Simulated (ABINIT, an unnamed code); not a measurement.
SiC (Moissanite), treated twice.

It takes space group P6_3mc (No. 186, hexagonal). Conventional cell: a = 3.076 Å, b = 3.076 Å, c = 5.048 Å, α = 90.00°, β = 90.00°, γ = 120.00°. Si has 4 C at 1.87 to 1.94 Å nearest. Nearest to C lie 4 Si at 1.87 to 1.94 Å. Farther neighbours are not listed.

```
Si C
1.0
     3.07600    0.00000    0.00000
    -1.53800    2.66389    0.00000
     0.00000    0.00000    5.04800
Si C
2 2
Direct
  0.33333 0.66667 0.00000
  0.66667 0.33333 0.50000
  0.33333 0.66667 0.38500
  0.66667 0.33333 0.88500
```

The cell and positions come from the Crystallography Open Database and are kept as given unless a step says otherwise.

The first (ABINIT, G0W0 on LDA, norm-conserving files, 3×3×2 mesh, 58 bands, screening to 141.5 eV, Godby-Needs plasmon pole) moved the gap on the mesh from 2.22 eV to 2.81 eV.

What gap does the second give (ABINIT, one-shot COHSEX on LDA, norm-conserving files, 3×3×2 mesh, 58 bands, screening to 141.5 eV, static)?

3.80 eV, that is +0.99 eV from the first. The static limit lacks the factor Z and usually overshoots.

In the one-shot COHSEX run levels were corrected at 3 k points alone, so a gap called «on the mesh» is the least over those, and an edge elsewhere would be missed.

The 3×3×2 mesh is coarse for this cell, which bears on the long-range parts of exchange and screening.

Wall times in the study that this comes from, which may hold more runs than are used here (ABINIT, LDA, SiC, 4 atoms, cutoff 37 Ha), all on 1 thread of Arm Neoverse N1, shared host:

| run | k-mesh | bands | screening cutoff | frequencies | wall time |
| --- | --- | --- | --- | --- | --- |
| SCF | 6×6×4 | – | – | – | 33 s |
| states at fixed density | 3×3×2 | 143 | – | – | 1.8 min |
| screening | 3×3×2 | 58 | 5.2 Ha | plasmon pole | 16 s |
| G0W0 self-energy | 3×3×2 | 58 | 5.2 Ha | plasmon pole | 15 s |
| one-shot COHSEX self-energy | 3×3×2 | 58 | 5.2 Ha | – | 4 s |

Each time is that of one step. Some steps read the files of earlier runs, which need not all be listed here.

[Paths, hosts, dates, memory and timing lines, banners, echoed tables and standing remarks are left out of the program output.]

[Logs are printed without paths, hosts, clocks, repeated set-up lines and the standing remarks that a program may print on its own settings, such as how far it seeks lower states.]

[Runs of the session that timed out or met a known fault of the program may be left out.]

[Hosts, paths, dates, database ids (printed as entryN), source tags and the programs' standing remarks are cut or masked in the printed files.]

[G0W0 gaps are taken among the corrected bands and points alone; a level outside them can change the order at an edge.]

[Where the unnamed code stands beside ABINIT at settings called matched, ABINIT's density can come from a denser mesh and the files from another edition; pairs whose starting gaps differed by over 0.03 eV were left out, so agreement reads better than it is.]
